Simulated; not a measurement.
**Quasiparticle gap of PtSe2 (1T monolayer)**

Wanted: the fundamental gap of PtSe2 (1T monolayer) with a many-body correction, and what it costs.

Method: LDA, then G0W0 on it, plane waves, PAW.

**The experiments to reproduce.**

- Gap 1.9 ± 0.05 eV: quasiparticle gap from STS, domains aligned with graphene; scanning tunneling spectroscopy; 8.5 K; monolayer (MBE-grown monolayer on epitaxial bilayer graphene, twist angle near 0 deg) on bilayer graphene on SiC(0001) (“Angular dependence of the interlayer coupling at the interface between two dimensional materials 1T-PtSe2 and graphene”, 2023, arxiv:2311.08165).

- Gap 2 ± 0.1 eV: gap of 1 ML on HOPG, earlier report; monolayer on HOPG (quoted in “Atomic-layer controlled THz Spintronic emission from Epitaxially grown Two dimensional PtSe2/ferromagnet heterostructures”, 2023, arxiv:2305.06895).

- Gap 1.95 ± 0.05 eV: quasiparticle gap of 1 ML from STS, average over islands; scanning tunnelling spectroscopy; monolayer (MBE-grown monolayer islands on bilayer graphene) on bilayer graphene on SiC(0001) (“Atomic-layer controlled THz Spintronic emission from Epitaxially grown Two dimensional PtSe2/ferromagnet heterostructures”, 2023, arxiv:2305.06895).

### Step 1. Set-up

The cell holds 3 atoms: 1 Pt and 2 Se. Its edges and angles: a = 3.750 Å, b = 3.750 Å, c = 32.400 Å, α = 90.0°, β = 90.0°, γ = 120.0°. Vacuum lies along c.

The start is a generated structure, not a measured one. Spin-orbit coupling is left out unless a step names it. The default PAW set here is soft_2. Its files were made with PBE. The Coulomb interaction is cut off across the vacuum.

### Step 2. Relaxing the structure

A relaxation at this level of theory: leftover forces would pass straight into the levels.

This step: DFT, LDA, plane waves, PAW.

Input file input.yaml:

```yaml
crystal:
  lattice:
    - [3.75, 0.0, 0.0]
    - [-1.875, 3.2475952642, 0.0]
    - [0.0, 0.0, 32.4]
  atoms:
    - { symbol: Pt, position: [0.0, 0.0, 0.5] }
    - { symbol: Se, position: [0.3333333333, 0.6666666667, 0.5404320988] }
    - { symbol: Se, position: [0.6666666667, 0.3333333333, 0.4595679012] }
  periodic: [true, true, false]
kpoints:
  mp_grid: { grid: [6, 6, 1] }
hamiltonian:
  xc: lda
scf:
  occupations: { method: fermi_dirac, width: 0.02 }
relax:
  f_tol: 0.01
  max_steps: 100
  cell: {}
```

Run with:

```bash
$ dft run input.yaml --threads 3 --pin off --max-ram 92160MiB --backend cuda --events-out ev --progress --plain --runs-dir out --devices 1 --max-vram 13GiB
```

Numbers of over 12 decimals in the logs are rounded to 6 here.

Log:

```text
GPUs: using 1 of 1 available (devices: 1).
Engine: dft, x86_64-unknown-linux-gnu
Pseudopotentials: kind: paw
Pseudopotential: Pt, paw, valence charge 18, recommended cutoff 420 eV (normal), Pt.paw
Pseudopotential: Se, paw, valence charge 16, recommended cutoff 420 eV (normal), Se.paw
Functional definition: SPW92
  exchange = slater_x
  correlation = pw_c
device memory: the entry about to start is reckoned to put 3.5 GiB on a device that reports 35.0 GiB free (of which the cap on the GPU budget leaves the run 13.0 GiB)
GPU FFT provider: cuFFT
GPU libraries: cuBLAS 13.8.2, cuFFT 12.4.0, cuSOLVER 12.3.4
Crystal: 3 atoms, lattice volume = 394.583 Å³
Basis set: ecut = 420 eV, 7801 PW (Γ)
Bands: 30, of which v1, the nominal top of the filled ones, is band 25 counted from 1 (24 counted from 0)
Symmetry: 12 space group operations
Space group: P-3m1 (ITA 164), of the structure as read, at distance tolerance 7.3e-5 Å
k-points: 7 of 36
Non-local potential: Pt, projectors of the file, l = 0: 3, l = 1: 2, l = 2: 2, l = 3: 1
Non-local potential: Se, projectors of the file, l = 0: 2, l = 1: 2, l = 2: 3, l = 3: 1
PAW form: soft (Blöchl's): semilocal exchange-correlation on the pseudo side does not see the compensation charge
PAW frozen core: Pt, regenerated for the run's functional, and the local potential with it (the file was generated under x = pbe(κ = 0.804, μ = 0.219515), c = pbe(β = 0.066725))
PAW frozen core: Se, regenerated for the run's functional, and the local potential with it (the file was generated under x = pbe(κ = 0.804, μ = 0.219515), c = pbe(β = 0.066725))
PAW one-centre angular grid: Pt, 590 points (default); XC on 64 Gauss nodes
PAW one-centre angular grid: Se, 590 points (default); XC on 64 Gauss nodes
Initial density: superposition of atomic densities (neutral atoms: chi_scale 0, normalization atom), corrected by the library's trained network
Initial wavefunctions: pseudopotential atomic-orbital guess
GPU buffer pool allocated for 164025 grid points (all kernels)
GPU transforms: local potential and band sums: pruned to the plane-wave sphere, on 25×25×225
Functional: x = slater, c = lda
SCF iter   1: F=—  HF=-23012.427761 eV  |F-HF|=—  |Δ(HF+E_count)|=         —  Δρ=2.12e-3  dr2=8.87e-3  ethr=1.77e-3  ⟨swp⟩=13.3  Hψ=1328  notcnv=0
preconditioner: auto → Resta (q_TF=auto, 1.934 Å⁻¹)  ε∞=1.9  [insulator: Δε(μ)=1.612 eV  Ē_g=9.288 eV  σ=0.020 eV  W_gap=1.00  n_scr=18 (ndim 8)  ℏωp=8.8 eV  f_vac=0.806  D(μ)=0.00/eV (n_scr^D=0)  ε∞_Penn≈1.9  vacuum switching on, ρ_ref=6.3e-3 e/Å³]
SCF iter   2: F=—  HF=-23012.419101 eV  |F-HF|=—  |Δ(HF+E_count)|=   8.66e-3  Δρ=1.12e-3  dr2=4.40e-3  ethr=1.77e-5  ⟨swp⟩=4.3  Hψ=655  notcnv=0  defer=7
SCF iter   3: F=—  HF=-23012.419249 eV  |F-HF|=—  |Δ(HF+E_count)|=   1.48e-4  Δρ=8.05e-4  dr2=3.52e-3  ethr=8.80e-6  ⟨swp⟩=3.3  Hψ=385  notcnv=0  defer=7
SCF iter   4: F=—  HF=-23012.418775 eV  |F-HF|=—  |Δ(HF+E_count)|=   4.73e-4  Δρ=1.63e-4  dr2=5.27e-5  ethr=7.04e-6  ⟨swp⟩=2.6  Hψ=303  notcnv=0  defer=7
SCF iter   5: F=—  HF=-23012.418920 eV  |F-HF|=—  |Δ(HF+E_count)|=   1.45e-4  Δρ=3.39e-5  dr2=2.95e-6  ethr=1.05e-7  ⟨swp⟩=3.4  Hψ=407  notcnv=0  defer=7
SCF iter   6: F=—  HF=-23012.418922 eV  |F-HF|=—  |Δ(HF+E_count)|=   1.14e-6  Δρ=7.70e-6  dr2=2.65e-7  ethr=5.90e-9  ⟨swp⟩=3.0  Hψ=419  notcnv=0  defer=7
SCF iter   7: F=-23012.418922 eV  HF=-23012.418922 eV  |F-HF|=1.86e-8  |Δ(HF+E_count)|=   9.07e-8  Δρ=1.87e-6  dr2=1.08e-8  ethr=2.00e-10  ⟨swp⟩=7.0  Hψ=908  notcnv=0
SCF 1 converged in 7 iterations: F = -23012.418922 eV  dr2 = 1.08e-8
  greatest PAW one-centre occupation: 1.000 electrons in one spin orbital (limit 2), on the Se atom at site 2 (counted from 0), in its partial waves of l = 2
relax step   1: F+E_penalty+E_count = -23012.41892175 eV  Δ(F+E_penalty+E_count) = +0.000e0 eV  max|allowed force component| = 7.412e-1 eV/Å  Δτ_max = 0.0000 Å  P = -3.900 N/m  Ω = 394.583 Å³  fix = [c, alpha, beta]  reactions: c -0.000 N/m  (7 SCF iters, dr2 threshold 1.00e-7 eV, accepted)
[...]
relax step   2: F+E_penalty+E_count = -23012.43318610 eV  Δ(F+E_penalty+E_count) = -1.426e-2 eV  max|allowed force component| = 9.077e-1 eV/Å  Δτ_max = 0.1022 Å  P = +2.287 N/m  Ω = 382.994 Å³  energy of the carried Pulay correction = +4.292e-4 eV  fix = [c, alpha, beta]  reactions: c +0.000 N/m  (7 SCF iters, dr2 threshold 3.00e-7 eV, accepted)
[...]
relax step   3: F+E_penalty+E_count = -23012.49529015 eV  Δ(F+E_penalty+E_count) = -6.210e-2 eV  max|allowed force component| = 2.888e-2 eV/Å  Δτ_max = 0.0721 Å  P = -0.574 N/m  Ω = 382.864 Å³  energy of the carried Pulay correction = +4.341e-4 eV  fix = [c, alpha, beta]  reactions: c -0.000 N/m  (6 SCF iters, dr2 threshold 3.00e-7 eV, accepted)
[...]
relax step   4: F+E_penalty+E_count = -23012.49714729 eV  Δ(F+E_penalty+E_count) = -1.857e-3 eV  max|allowed force component| = 5.825e-3 eV/Å  Δτ_max = 0.0061 Å  P = -0.155 N/m  Ω = 380.074 Å³  energy of the carried Pulay correction = +5.394e-4 eV  fix = [c, alpha, beta]  reactions: c -0.000 N/m  (5 SCF iters, dr2 threshold 3.00e-7 eV, accepted)
[...]
relax step   5: F+E_penalty+E_count = -23012.49733069 eV  Δ(F+E_penalty+E_count) = -1.834e-4 eV  max|allowed force component| = 7.589e-5 eV/Å  Δτ_max = 0.0024 Å  P = -0.008 N/m  Ω = 379.059 Å³  energy of the carried Pulay correction = +5.778e-4 eV  fix = [c, alpha, beta]  reactions: c -0.000 N/m  (5 SCF iters, dr2 threshold 3.76e-8 eV, accepted)
[...]
relax step   6: F+E_penalty+E_count = -23012.49674191 eV  Δ(F+E_penalty+E_count) = +5.888e-4 eV  max|allowed force component| = 2.679e-4 eV/Å  Δτ_max = 0.0000 Å  P = -0.006 N/m  Ω = 379.059 Å³  fix = [c, alpha, beta]  reactions: c -0.000 N/m  stress off target by 6.36e-3 N/m on what of the cell is left free  SCF on the basis re-selected at this cell (its energy is not comparable with the rows above)  (7 SCF iters)
basis re-selected at this cell: Δ(F+E_penalty+E_count) = +5.888e-4 eV, ΔP = +0.001 N/m vs the last step (what re-selecting the basis moved, of the pressure what is left beyond the Pulay correction that the steps carried, after the strain that the cell walked since its last selection, with what the two solves' SCF thresholds leave and, on support functions, any second-order correction that the steps lacked; it is no measure of the basis error at this ecutwfc). The dense FFT grid was sized anew with the basis: this SCF ran on 25×25×225 points, the steps before it on 27×27×225, so part of this shift can come from that change (see relax.cell in the input reference). [rest of the remark cut]
SCF converged after 7 iterations
Free energy (F): -23012.496742 eV
Harris-Foulkes:  -23012.496742 eV  (|F-HF|=5.82e-11)
Internal energy: -23012.496742 eV  (E = F + TS)
E sigma→0 (E₀):  -23012.496742 eV
Fermi energy:    -5.088594 eV
--- Per-component energies (eV) ---
  E_band       = -1867.657269
  E_kinetic    = 877.475936
  E_local      = -138003.792960  (includes V_loc(G=0)·N_el)
  E_nonlocal   = -970.605308
  E_hartree    = 68299.949659
  E_xc         = -467.907818
  E_vxc        = -500.180607  (∫ρ·V_xc dr)
  E_paw        = -12832.782198  (= ΣΔE_a)
  E_vpaw       = 129.547633  (= ΣTr[D̂ρ^β])
  E_aug_tail   = -0.001017  (compensation charges beyond the density's cutoff)
  E_ewald      = 60080.268371
  E_core_change = 4.898594  (= ΣΔE_core)
  E_smearing   = -0.000000  (= −TS)
  E_closure    = 0.000000  (closes the sum)
  Σ components = -23012.496742   (vs F -23012.496742, Δ=0.00e0)
--- Forces (eV/Å), atoms counted from 1 ---
  atom   1  Pt     0.00000000     0.00000000     0.00000000
  atom   2  Se    -0.00000000     0.00000000     0.00026786
  atom   3  Se     0.00000000    -0.00000000    -0.00026786
  max |Σ_I F_I| component: 2.89e-18 eV/Å
--- 2D stress c σ (N/m, compression-positive) ---
       -0.006358      -0.000000       0.000000
       -0.000000      -0.006358      -0.000000
        0.000000      -0.000000      -0.000000
  P = ½ c Tr σ = -0.0064 N/m
--- Band table (eV; the first three rows and the last of 7) ---
  k-point 0: bands = [... 21 lower, -7.1732, -6.6080, -5.9234, -5.9234, -2.7770, -2.7770, -1.3254 (-1.3254°), -0.6714, ... 1 higher]
  k-point 1: bands = [... 21 lower, -7.9379, -6.1744, -6.0949, -5.9941, -4.2434, -3.1355, -0.4472 (-0.4474°), -0.1053, ... 1 higher]
  k-point 2: bands = [... 21 lower, -8.3163, -7.3505, -6.8165, -6.5055, -4.0723, -3.1812, -0.9699, 0.6914, ... 1 higher]
  k-point 6: bands = [... 21 lower, -8.5973, -8.3020, -6.9174, -6.9174, -4.0860, -4.0860, 0.2979, 2.2675, ... 1 higher]
  ° read free of the cell's end (the report's vacuum.weakly_bound_levels)
--- Relaxed structure (5 steps of the walk, 5 accepted, 1 SCFs on fresh bases) ---
  F+E_penalty+E_count = -23012.49674191 eV   max|allowed force component| = 2.679e-4 eV/Å   (the final SCF, on the basis selected at the relaxed cell)
  cell:  # Å, volume = 379.0589 Å³
    - [3.675492, 0.0, 0]
    - [-1.837746, 3.183070, 0]
    - [0, 0, 32.4]
  atoms:
    - { symbol: Pt, position: [0, 0, 0.5] }
    - { symbol: Se, position: [0.333333, 0.666667, 0.539767] }
    - { symbol: Se, position: [0.666667, 0.333333, 0.460233] }
```

It took 15 s on 1 × NVIDIA H100 80GB HBM3 (shared by 6 runs) with 3 threads of AMD EPYC 7R13 (Zen 3), shared host; peak memory 1 GiB; 11 s of CPU time.

The steps of the relaxation:

```csv
step,energy less that of the first step (eV),largest force component (eV/Å),volume (Å³)
1,0.0000,0.7412,394.58
2,-0.0143,0.9077,382.99
3,-0.0764,0.0289,382.86
4,-0.0782,0.0058,380.07
5,-0.0784,0.0001,379.06
6*,-0.0778,0.0003,379.06
```

Relaxation steps marked * repeat the geometry before them on a plane-wave basis chosen anew for their cell, so energy and pressure can jump there.

The run keeps the 12 symmetry operations that it works with, so distortions that break them were not tested.

```csv
cell as run,before,after,change
a (Å),3.750,3.675,-2.0 %
b (Å),3.750,3.675,-2.0 %
```

The atoms that moved most (Å, along periodic axes as changes of fractional coordinates times the final cell, across vacuum about the mean position):

```csv
atom,dx,dy,dz,length
Se2,0.000,0.000,-0.022,0.022
Se3,0.000,0.000,0.022,0.022
```

The relaxed structure:

```xyz
3
Lattice="3.6755 0.0000 0.0000 -1.8377 3.1831 0.0000 0.0000 0.0000 32.4000" Properties=species:S:1:pos:R:3
Pt    0.0000    0.0000   16.2000
Se    0.0000    2.1220   17.4884
Se    1.8377    1.0610   14.9116
```

### Step 3. The LDA band structure

Levels along a band path, at the cheap level, show where the edges lie and whether the meshes to come will hold them.

The cell differs from the one that the last finished run ended in (c 32.400 → 28.400 Å).

Input file input.yaml:

```yaml
crystal:
  lattice:
    - [3.6754923933, 0.0, 0.0]
    - [-1.8377461967, 3.183069784, 0.0]
    - [0.0, 0.0, 28.4]
  atoms:
    - { symbol: Pt, position: [0.0, 0.0, 0.5] }
    - { symbol: Se, position: [0.3333333333, 0.6666666667, 0.5453674991] }
    - { symbol: Se, position: [0.6666666667, 0.3333333333, 0.4546325009] }
  periodic: [true, true, false]
kpoints:
  mp_grid: { grid: [6, 6, 1] }
  band_path:
    path:
      - [0, 0, 0]
      - [0.5, 0, 0]
      - [0.3333333333333, 0.3333333333333, 0]
      - [0, 0, 0]
    npoints: 10
hamiltonian:
  xc: lda
scf:
  occupations: { method: fermi_dirac, width: 0.02 }
  n_extra_bands: 5
output:
  eigenvalues: true
  forces: true
  stress: true
  write_density: true
  write_potential: true
  elf: true
  volumetric_format: npy
```

Log:

```text
[...]
GPUs: using 1 of 1 available (devices: 1).
[...]
GPU FFT provider: cuFFT
GPU libraries: cuBLAS 13.8.2, cuFFT 12.4.0, cuSOLVER 12.3.4
Crystal: 3 atoms, lattice volume = 332.262 Å³
Basis set: ecut = 420 eV, 6503 PW (Γ)
Bands: 30, of which v1, the nominal top of the filled ones, is band 25 counted from 1 (24 counted from 0)
Symmetry: 12 space group operations
[...]
k-points: 7 of 36
[...]
GPU buffer pool allocated for 120000 grid points (all kernels)
[...]
SCF iter   1: F=—  HF=-23012.502449 eV  |F-HF|=—  |Δ(HF+E_count)|=         —  Δρ=2.34e-3  dr2=9.74e-3  ethr=1.77e-3  ⟨swp⟩=14.1  Hψ=1402  notcnv=0
[...]
SCF iter   7: F=-23012.496647 eV  HF=-23012.496647 eV  |F-HF|=4.00e-10  |Δ(HF+E_count)|=   6.22e-9  Δρ=1.50e-6  dr2=9.55e-9  ethr=2.00e-10  ⟨swp⟩=24.1  Hψ=2150  notcnv=0
SCF 1 converged in 7 iterations: F = -23012.496647 eV  dr2 = 9.55e-9
[...]
NSCF: frozen V_eff on 31 k-points
WARN: The output density's exchange-correlation potential varies sharply where the density is thin. Do not read a vacuum level from v_tot or v_xc, or from such a field of the output density. On a cell that repeats whose density bears no net charge and no dipole along the vacuum's axis use v_es (v_loc + v_h of the components); under efield.dipole_correction with no amplitude use v_es + v_field, which holds any externa [...]
SCF converged after 7 iterations
Free energy (F): -23012.496647 eV
[...]
Internal energy: -23012.496647 eV  (E = F + TS)
E sigma→0 (E₀):  -23012.496647 eV
Fermi energy:    -5.088628 eV
[...]
--- Forces (eV/Å), atoms counted from 1 ---
  atom   1  Pt     0.00000000     0.00000000     0.00000000
  atom   2  Se     0.00000000     0.00000000    -0.00034013
  atom   3  Se    -0.00000000     0.00000000     0.00034013
  max |Σ_I F_I| component: 5.42e-20 eV/Å
--- 2D stress c σ (N/m, compression-positive) ---
       -0.006298       0.000000       0.000000
        0.000000      -0.006298       0.000000
        0.000000       0.000000       0.000000
  P = ½ c Tr σ = -0.0063 N/m
--- Band table (eV; the first three rows and the last of 7) ---
  k-point 0: bands = [... 21 lower, -7.1733, -6.6081, -5.9234, -5.9234, -2.7771, -2.7771, -1.3256 (-1.3257°), -0.6705, ... 1 higher]
  k-point 1: bands = [... 21 lower, -7.9379, -6.1744, -6.0949, -5.9941, -4.2435, -3.1356, -0.4467 (-0.4473°), -0.1007, ... 1 higher]
  k-point 2: bands = [... 21 lower, -8.3163, -7.3506, -6.8165, -6.5055, -4.0724, -3.1812, -0.9699, 0.6915, ... 1 higher]
  k-point 6: bands = [... 21 lower, -8.5973, -8.3020, -6.9174, -6.9174, -4.0860, -4.0860, 0.2979, 2.2674, ... 1 higher]
  ° read free of the cell's end (the report's vacuum.weakly_bound_levels)
```

Wall time 14 s (1 × NVIDIA H100 80GB HBM3 (shared by 6 runs) with 3 threads); peak memory 0.99 GiB.

This step gave:

```
filled bands                    : 25
gap                             : 1.392 eV
valence top at                  : k = (0.033, 0.033, 0.000)
conduction bottom at            : k = (0.250, 0.000, 0.000)
least direct gap                : 1.601 eV
cell height                     : 28.4 Å
thickness between outer atoms   : 2.577 Å
ionisation potential (top face) : 5.919 eV
electron affinity (top face)    : 4.527 eV
```

The gap is indirect, with the least direct gap 0.21 eV higher.

The electronic bands at the labelled points (eV, zero at the top of the highest nominally filled band):

```csv
point,band 22,band 23,band 24,band 25,band 26,band 27,band 28,band 29
Γ,-1.25,-0.69,0.00,0.00,3.14,3.14,4.59,5.25
halfway,-2.32,-0.61,-0.38,-0.24,1.39,2.69,5.51,6.15
M,-2.41,-2.04,-1.93,-1.48,2.53,2.86,4.70,6.07
halfway,-2.49,-2.43,-1.26,-1.01,1.99,2.34,5.54,7.25
K,-2.68,-2.38,-1.00,-1.00,1.83,1.83,6.22,8.19
halfway,-2.36,-0.91,-0.72,-0.03,1.77,1.90,6.36,6.37
Γ,-1.25,-0.69,0.00,0.00,3.14,3.14,4.59,5.25
```

Electrostatic potential energy in the ca plane at fractional y = 0.000, with atoms of Pt within 0.2 Å of it. With pseudopotentials it is smooth inside the atoms' cores, unlike the true potential.

Values in eV, 6 rows by 16 columns, each cell a mean:
```
  0   0   0   0   0   0  -1  -5 -40 -33  -3   0   0   0   0   0
  0   0   0   0   0   0  -1  -5 -15 -12  -4  -1   0   0   0   0
  0   0   0   0   0   0  -2  -8  -5  -6  -7  -1   0   0   0   0
  0   0   0   0   0   0  -2  -7  -6  -6  -6  -1   0   0   0   0
  0   0   0   0   0   0  -1  -4 -24 -19  -3  -1   0   0   0   0
  0   0   0   0   0   0   0  -6 -42 -36  -3   0   0   0   0   0
```
Columns run along c (16.0 Å, from fractional 0.20 to 0.76 of the cell; values clipped at the 3rd and 97th percentile), rows up along a (3.7 Å). Atoms in or near the plane, at fractional coordinates: Pt at (0.50, 0.00).

Valence density in the ca plane at fractional y = 0.000, with atoms of Pt within 0.2 Å of it. It is the smooth field of the valence electrons, not physical close to the nuclei.

Ten steps, logarithmic in the rise over the least value, from '0' (0 e/Å³) to '9' (11 e/Å³), each cell a mean:
```
00000000000000000001137999631000000000000000
00000000000000000001135777531100000000000000
00000000000000000011223444322110000000000000
00000000000000000012222222222210000000000000
00000000000000000012332222233210000000000000
00000000000000000012232222232210000000000000
00000000000000000011223333322110000000000000
00000000000000000001224565422100000000000000
00000000000000000001136898631100000000000000
00000000000000000000237999731000000000000000
```
Columns run along c (16.0 Å, from fractional 0.20 to 0.76 of the cell), rows up along a (3.7 Å). Atoms in or near the plane, at fractional coordinates: Pt at (0.50, 0.00).

(Continued in part 2 of 2.)

[Paths, hosts, dates, memory and timing lines, banners, echoed tables and standing remarks are left out of the program output.]

[Logs are printed without paths, hosts, clocks, repeated set-up lines and the standing remarks that a program may print on its own settings, such as how far it seeks lower states.]

[Runs of the session that timed out or met a known fault of the program may be left out.]

[Cells called generated may have been cut or substituted from an entry of the Crystallography Open Database or the Materials Project.]

[Hosts, paths, dates, database ids (printed as entryN), source tags and the programs' standing remarks are cut or masked in the printed files.]
